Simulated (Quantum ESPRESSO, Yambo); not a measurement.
Two runs on GaAs (F-43m).

```xyz
2
Lattice="0.0000 2.8269 2.8269 2.8269 0.0000 2.8269 2.8269 2.8269 0.0000" Properties=species:S:1:pos:R:3 pbc="T T T"
Ga    0.0000    0.0000    0.0000
As    1.4134    1.4134    1.4134
```

The cell and positions come from the Crystallography Open Database and are kept as given unless a step says otherwise.

The first (Yambo, G0W0 on PBE, norm-conserving files, 4×4×4 mesh, 132 bands, screening to 142.9 eV, Godby-Needs plasmon pole) moved the gap on the mesh from 0.51 eV to 1.12 eV.

What gap does the second give (Yambo, one-shot Hartree-Fock on PBE, norm-conserving files, 4×4×4 mesh, 132 bands, static)?

6.33 eV, that is +5.21 eV from the first. Without screening, exchange opens the gap far too much.

The 4×4×4 mesh is coarse for this cell, which bears on the long-range parts of exchange and screening.

The norm-conserving file of at least one element keeps a d shell over frozen s and p shells of the same row. Exchange with those shells is missing from the self-energy, an error of 0.3 to 0.9 eV in cases checked, whose sign depends on which edge lies on those atoms.

Wall times in the study that this comes from, which may hold more runs than are used here (GaAs, 2 atoms, cutoff 76 Ry), all on 4 MPI ranks of Arm Neoverse N1, shared host:

| program | run | level | k-mesh | bands | wall time |
| --- | --- | --- | --- | --- | --- |
| Quantum ESPRESSO's pw.x | SCF | PBE | 6×6×6 | – | 11 s |
| Quantum ESPRESSO's pw.x | states at fixed density | PBE | 4×4×4 | 304 | 46 s |

Each time is that of one step. Some steps read the files of earlier runs, which need not all be listed here.

[Paths, hosts, dates, memory and timing lines, banners, echoed tables and standing remarks are left out of the program output.]

[Logs are printed without paths, hosts, clocks, repeated set-up lines and the standing remarks that a program may print on its own settings, such as how far it seeks lower states.]

[Runs of the session that timed out or met a known fault of the program may be left out.]

[Hosts, paths, dates, database ids (printed as entryN), source tags and the programs' standing remarks are cut or masked in the printed files.]

[This study's Quantum ESPRESSO runs used version 7.5.]
